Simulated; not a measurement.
## Starting-point dependence of the GW gap of SrHfO3 (Pm-3m)

Aim: G0W0 for SrHfO3 (Pm-3m) on several starting functionals, at one mesh, band count and screening cutoff.

Main program and level: unnamed code; G0W0 on several functionals, plane waves, PAW.

### Step 1. Starting point

It takes space group Pm-3m (No. 221, cubic). Conventional cell: a = 4.114 Å, b = 4.114 Å, c = 4.114 Å, α = 90.00°, β = 90.00°, γ = 90.00°. Nearest to Sr lie 12 O at 2.91 Å. Nearest to Hf lie 6 O at 2.06 Å. Nearest to O lie 2 Hf at 2.06 Å and 4 Sr at 2.91 Å. Farther neighbours and most contacts between anions are not listed.

The cell and positions come from the Crystallography Open Database and are kept as given unless a step says otherwise. Spin-orbit coupling is left out unless a step names it. The default PAW set here is soft_1. Its files were made with PBE; for other functionals the partial waves and projectors stay those of PBE.

### Step 2. G0W0 on LDA

G0W0 replaces the xc potential by the self-energy, built once from these orbitals. Only a window of levels is corrected, while the sums run over the empty bands that the input names.

This step: G0W0 on LDA, plane waves, PAW.

input.yaml reads:

```yaml
crystal:
  lattice:
    - [4.1138, 0.0, 0.0]
    - [0.0, 4.1138, 0.0]
    - [0.0, 0.0, 4.1138]
  atoms:
    - { symbol: Sr, position: [0.5, 0.5, 0.5] }
    - { symbol: Hf, position: [0.0, 0.0, 0.0] }
    - { symbol: O, position: [0.5, 0.0, 0.0] }
    - { symbol: O, position: [0.0, 0.5, 0.0] }
    - { symbol: O, position: [0.0, 0.0, 0.5] }
kpoints:
  mp_grid: { grid: [4, 4, 4] }
hamiltonian:
  xc: lda
  pseudopotentials: { kind: paw, paw: { folder: "./paw" } }
scf:
  occupations: { method: fixed }
gw:
  n_empty_bands: 256
  ecut_chi: 138
  qp_bands: [v2, c2]
  qp_kpoints: band_edges
  screening: { model: contour_deformation }
```

Run with:

```bash
> dft run input.yaml --threads 3 --pin off --max-ram 92160MiB --backend cuda --events-out ev --progress --plain --runs-dir out --devices 1 --max-vram 13GiB
```

Numbers of over 12 decimals in the logs are rounded to 6 here.

The program printed:

```text
Warning: <dir> the record states the generating functional pbe (its physics header spells it `PBE`), which answers neither for hamiltonian.xc's functional nor for the lda family's — results may be inconsistent (PPs are generated against a specific XC)
Warning: <dir> the record states the generating functional pbe (its physics header spells it `PBE`), which answers neither for hamiltonian.xc's functional nor for the lda family's — results may be inconsistent (PPs are generated against a specific XC)
Warning: <dir> the record states the generating functional pbe (its physics header spells it `PBE`), which answers neither for hamiltonian.xc's functional nor for the lda family's — results may be inconsistent (PPs are generated against a specific XC)
GPUs: using 1 of 1 available (devices: 1).
Engine: dft, x86_64-unknown-linux-gnu
Pseudopotentials: kind: paw
Pseudopotential: Sr, paw, valence charge 10, recommended cutoff 420 eV (normal), <dir>
Pseudopotential: Hf, paw, valence charge 26, recommended cutoff 420 eV (normal), <dir>
Pseudopotential: O, paw, valence charge 6, recommended cutoff 420 eV (normal), <dir>
Functional definition: SPW92
  exchange = slater_x
  correlation = pw_c
device memory: the entry about to start is reckoned to put 1.1 GiB on a device that reports 76.0 GiB free (of which the cap on the GPU budget leaves the run 13.0 GiB)
GPU FFT provider: cuFFT
GPU libraries: cuBLAS 13.8.2, cuFFT 12.4.0, cuSOLVER 12.3.4
Crystal: 5 atoms, lattice volume = 69.619 Å³
Basis set: ecut = 420 eV, 1357 PW (Γ)
Bands: 33, of which v1, the nominal top of the filled ones, is band 27 counted from 1 (26 counted from 0)
Symmetry: 48 space group operations
Space group: Pm-3m (ITA 221), of the structure as read, at distance tolerance 4.1e-5 Å
k-points: 10 of 64
Non-local potential: Sr, projectors of the file, l = 0: 3, l = 1: 2, l = 2: 2
Non-local potential: Hf, projectors of the file, l = 0: 3, l = 1: 2, l = 2: 2, l = 3: 3
Non-local potential: O, projectors of the file, l = 0: 2, l = 1: 2, l = 2: 1
PAW form: soft (Blöchl's): semilocal exchange-correlation on the pseudo side does not see the compensation charge
PAW frozen core: Sr, regenerated for the run's functional, and the local potential with it (the file was generated under x = pbe(κ = 0.804, μ = 0.219515), c = pbe(β = 0.066725))
PAW frozen core: Hf, regenerated for the run's functional, and the local potential with it (the file was generated under x = pbe(κ = 0.804, μ = 0.219515), c = pbe(β = 0.066725))
PAW frozen core: O, regenerated for the run's functional, and the local potential with it (the file was generated under x = pbe(κ = 0.804, μ = 0.219515), c = pbe(β = 0.066725))
PAW one-centre angular grid: Sr, 110 points (default); XC on 64 Gauss nodes
PAW one-centre angular grid: Hf, 590 points (default); XC on 64 Gauss nodes
PAW one-centre angular grid: O, 110 points (default); XC on 64 Gauss nodes
Initial density: superposition of atomic densities (chi_scale 0.1, normalization cell, long waves kept (reshape's long-wave potential 0.00 eV rms))
Initial wavefunctions: pseudopotential atomic-orbital guess
GPU buffer pool allocated for 27000 grid points (all kernels)
GPU transforms: local potential and band sums: pruned to the plane-wave sphere, on 27×27×27
Functional: x = slater, c = lda
SCF iter   1: F=—  HF=-20598.510228 eV  |F-HF|=—  |Δ(HF+E_count)|=         —  Δρ=9.21e-2  dr2=4.90e0  ethr=3.10e-3  ⟨swp⟩=5.1  Hψ=1218  notcnv=0  defer=30
preconditioner: auto → Resta (q_TF=auto, 2.615 Å⁻¹)  ε∞=4.7  [insulator: Δε(μ)=2.129 eV  Ē_g=15.412 eV  n_scr=18 (ndim 8)  ℏωp=29.5 eV  f_vac=0.000  ε∞_Penn≈4.7]
SCF iter   2: F=—  HF=-20597.357231 eV  |F-HF|=—  |Δ(HF+E_count)|=    1.15e0  Δρ=3.39e-2  dr2=7.02e-1  ethr=3.10e-3  ⟨swp⟩=2.9  Hψ=739  notcnv=0  defer=31
SCF iter   3: F=—  HF=-20597.165274 eV  |F-HF|=—  |Δ(HF+E_count)|=   1.92e-1  Δρ=1.84e-2  dr2=2.08e-1  ethr=1.30e-3  ⟨swp⟩=2.0  Hψ=508  notcnv=0  defer=33
SCF iter   4: F=—  HF=-20597.118260 eV  |F-HF|=—  |Δ(HF+E_count)|=   4.70e-2  Δρ=5.76e-3  dr2=1.22e-2  ethr=3.85e-4  ⟨swp⟩=3.1  Hψ=633  notcnv=0  defer=36
SCF iter   5: F=—  HF=-20597.122392 eV  |F-HF|=—  |Δ(HF+E_count)|=   4.13e-3  Δρ=2.17e-3  dr2=2.86e-3  ethr=2.26e-5  ⟨swp⟩=2.1  Hψ=565  notcnv=0  defer=37
SCF iter   6: F=—  HF=-20597.121548 eV  |F-HF|=—  |Δ(HF+E_count)|=   8.44e-4  Δρ=3.79e-4  dr2=1.03e-4  ethr=5.29e-6  ⟨swp⟩=2.1  Hψ=607  notcnv=0  defer=37
SCF iter   7: F=—  HF=-20597.121632 eV  |F-HF|=—  |Δ(HF+E_count)|=   8.38e-5  Δρ=1.38e-4  dr2=1.28e-5  ethr=1.92e-7  ⟨swp⟩=2.2  Hψ=598  notcnv=0  defer=33
SCF iter   8: F=—  HF=-20597.121635 eV  |F-HF|=—  |Δ(HF+E_count)|=   3.27e-6  Δρ=4.13e-5  dr2=1.27e-6  ethr=2.37e-8  ⟨swp⟩=2.0  Hψ=539  notcnv=0  defer=24
SCF iter   9: F=-20597.121635 eV  HF=-20597.121635 eV  |F-HF|=4.68e-8  |Δ(HF+E_count)|=   3.58e-9  Δρ=8.65e-6  dr2=6.30e-8  ethr=1.85e-10  ⟨swp⟩=10.1  Hψ=1615  notcnv=0
SCF 1 converged in 9 iterations: F = -20597.121635 eV  dr2 = 6.30e-8
  greatest PAW one-centre occupation: 0.998 electrons in one spin orbital (limit 2), on the Hf atom at site 1 (counted from 0), in its partial waves of l = 3
device memory: the entry about to start is reckoned to put 1.5 GiB on a device that reports 77.9 GiB free (of which the cap on the GPU budget leaves the run 13.0 GiB)
NSCF: frozen V_eff on 10 k-points
the band table was solved once the SCF had ended and its energy, with any forces and stress, was formed, with the checks that follow a solve (1444 applications of the Hamiltonian). They found nothing against the state; the energy, forces and stress were not computed again (output.eigenvalues in the input reference)
device memory: the entry about to start is reckoned to put 4.0 GiB on a device that reports 77.1 GiB free (of which the cap on the GPU budget leaves the run 13.0 GiB)
NSCF: frozen V_eff on 10 k-points
G₀W₀ screening: q 1/10
[... further progress lines ...]
SCF converged after 9 iterations
Free energy (F): -20597.121635 eV
Harris-Foulkes:  -20597.121635 eV  (|F-HF|=4.68e-8)
Internal energy: -20597.121635 eV  (E = F + TS)
E sigma→0 (E₀):  -20597.121635 eV
Fermi energy:    10.024861 eV
--- Per-component energies (eV) ---
  E_band       = -169.301173
  E_kinetic    = 1142.345066
  E_local      = -9547.436490  (includes V_loc(G=0)·N_el)
  E_nonlocal   = 479.118148
  E_hartree    = 4346.843418
  E_xc         = -650.121963
  E_vxc        = -683.369512  (∫ρ·V_xc dr)
  E_paw        = -10506.986606  (= ΣΔE_a)
  E_vpaw       = -253.640357  (= ΣTr[D̂ρ^β])
  E_aug_tail   = 0.002473  (compensation charges beyond the density's cutoff)
  E_ewald      = -5863.927668
  E_core_change = 3.041987  (= ΣΔE_core)
  E_smearing   = -0.000000  (= −TS)
  E_closure    = -0.000000  (closes the sum)
  Σ components = -20597.121635   (vs F -20597.121635, Δ=0.00e0)
--- Band table (eV; the first three rows and the last of 10) ---
  k-point 0: bands = [... 23 lower, 9.0500, 9.8362, 9.8362, 9.8362, 13.6639, 13.6639, 13.6639, 14.5000, ... 2 higher]
  k-point 1: bands = [... 23 lower, 8.5163, 8.6845, 9.6996, 9.6996, 13.9101, 14.9759, 14.9759, 15.5409, ... 2 higher]
  k-point 2: bands = [... 23 lower, 7.9931, 8.3731, 9.6301, 9.6301, 14.2264, 16.4163, 16.5255, 16.5255, ... 2 higher]
  k-point 9: bands = [... 23 lower, 6.5012, 10.0249, 10.0249, 10.0249, 16.1883, 16.1883, 16.1883, 18.1515, ... 2 higher]
--- G₀W₀: contour deformation, 6 samples at zero and on the imaginary axis and 1 off it, 64 q-points, 256 empty bands' worth ---
  eigenvalues of the whole cell's RPA ε∞ on this k-mesh (on a slab, of 1 + 4πα/V) = 4.4426, 4.4426, 4.4426; static W/v taken at q = 0 is 0.225094
  bands read: the sum over 283 bands ends inside a degenerate multiplet in 2 slots, whose members it reads at an even weight; the widest, k=5: bands 283 to 284 (counted from 1) at 1/2 each
  gw.qp_kpoints: band_edges: 7 of 10 stored k-points solved, in 1 pass; an edge of the gap read off the rows below is read off those points alone
    valence top: of the k-points left out ik 6 came nearest to being solved in a further pass, in band 27 (counted from 1, as in the quasiparticle table): it holds the edge there only if its correction is more favourable than any solved in that band by at least 0.515 eV; those differ by 0.102 eV
    conduction bottom: of the k-points left out ik 3 came nearest to being solved in a further pass, in band 28 (counted from 1, as in the quasiparticle table): it holds the edge there only if its correction is more favourable than any solved in that band by at least 1.490 eV; those differ by 0.239 eV
    ik  band        ε_KS         Σx   Σc(E_QP)       V_xc       Z   E_QP_lin       E_QP  E_QP is
     0    26      9.8362   -27.9716     4.5725   -22.7656  0.7624     9.1980     9.2027  root
     0    27      9.8362   -27.9716     4.5725   -22.7656  0.7624     9.1980     9.2027  root
     0    28     13.6639    -9.7614    -4.5499   -15.5334  0.8256    14.8996    14.8860  root
     0    29     13.6639    -9.7614    -4.5499   -15.5334  0.8256    14.8996    14.8860  root
     1    26      9.6996   -27.8594     4.5819   -22.6297  0.7625     9.0468     9.0519  root
     1    27      9.6996   -27.8594     4.5819   -22.6297  0.7625     9.0468     9.0519  root
     1    28     13.9101   -10.0615    -4.6290   -15.9351  0.8232    15.1694    15.1547  root
     1    29     14.9759   -11.3810    -4.5688   -17.2559  0.8089    16.3002    16.2820  root
     2    26      9.6301   -27.8796     4.6150   -22.6055  0.7623     8.9656     8.9709  root
     2    27      9.6301   -27.8796     4.6150   -22.6055  0.7623     8.9656     8.9709  root
     2    28     14.2264   -10.6017    -4.7454   -16.6234  0.8192    15.5190    15.5027  root
     2    29     16.4163    -8.4178    -4.5336   -14.2316  0.8162    17.7144    17.6965  root
     5    26      9.1597   -28.1126     4.7416   -22.6453  0.7645     8.4274     8.4340  root
     5    27      9.9527   -25.4512     4.3254   -20.5605  0.7537     9.3834     9.3874  root
     5    28     16.4561   -13.2132    -4.8857   -19.5597  0.7845    17.9468    17.9169  root
     5    29     16.4561   -13.2132    -4.8857   -19.5597  0.7845    17.9468    17.9169  root
     7    26      9.3356   -24.7295     4.3215   -19.7643  0.7535     8.6862     8.6919  root
     7    27      9.5961   -25.0925     4.3418   -20.1370  0.7532     8.9774     8.9824  root
     7    28     15.8909   -11.2671    -4.7702   -17.3739  0.8037    17.2490    17.2275  root
     7    29     16.3317    -9.5938    -4.7967   -15.7205  0.8111    17.6827    17.6617  root
     8    26      9.4591   -24.9132     4.3319   -19.9504  0.7535     8.8228     8.8282  root
     8    27      9.9884   -25.5422     4.3325   -20.6485  0.7537     9.4232     9.4271  root
     8    28     16.4707    -7.9959    -4.7006   -14.0226  0.8245    17.8157    17.7968  root
     8    29     16.5236   -10.6249    -4.7478   -16.7479  0.8032    17.9220    17.8988  root
     9    26     10.0249   -25.6385     4.3410   -20.7402  0.7536     9.4636     9.4675  root
     9    27     10.0249   -25.6385     4.3410   -20.7402  0.7536     9.4636     9.4675  root
     9    28     16.1883    -7.6165    -4.6367   -13.5270  0.8290    17.4787    17.4621  root
     9    29     16.1883    -7.6165    -4.6367   -13.5270  0.8290    17.4787    17.4621  root
```

Run time: 21 s. Hardware: 1 × NVIDIA H100 80GB HBM3 (shared by 6 runs) with 3 threads of AMD EPYC 7R13 (Zen 3), shared host; peak memory 1.2 GiB.

The column dr2 measures how far the density is from self-consistency, as an energy; F and HF (Harris–Foulkes) agree once it is small.

This step gave:

| Quantity | Value |
| --- | --- |
| bands summed | 283 |
| RPA ε∞ on this mesh (eigenvalues) | 4.443, 4.443, 4.443 |
| plane waves in the screening matrix | 251 |
| q-points in the mesh | 64 |
| G0W0 gap on the mesh | 5.419 eV |
| k of the valence top | -0.5, -0.5, -0.5 |
| k of the conduction bottom | 0, 0, 0 |
| starting gap on the mesh | 3.639 eV |
| Z at the valence top | 0.7536 |
| Z at the conduction bottom | 0.8256 |
| least direct G0W0 gap on the computed points | 5.683 eV |

The gap on the mesh goes from 3.64 eV to 5.42 eV, a correction of +1.78 eV. Between the two edge states, bare exchange in place of the xc potential would open the gap by 10.67 eV, and correlation takes back 8.89 eV.

(Continued in part 2 of 2.)

[Paths, hosts, dates, memory and timing lines, banners, echoed tables and standing remarks are left out of the program output.]

[Logs are printed without paths, hosts, clocks, repeated set-up lines and the standing remarks that a program may print on its own settings, such as how far it seeks lower states.]

[Runs of the session that timed out or met a known fault of the program may be left out.]

[Cells called generated may have been cut or substituted from an entry of the Crystallography Open Database or the Materials Project.]

[Hosts, paths, dates, database ids (printed as entryN), source tags and the programs' standing remarks are cut or masked in the printed files.]
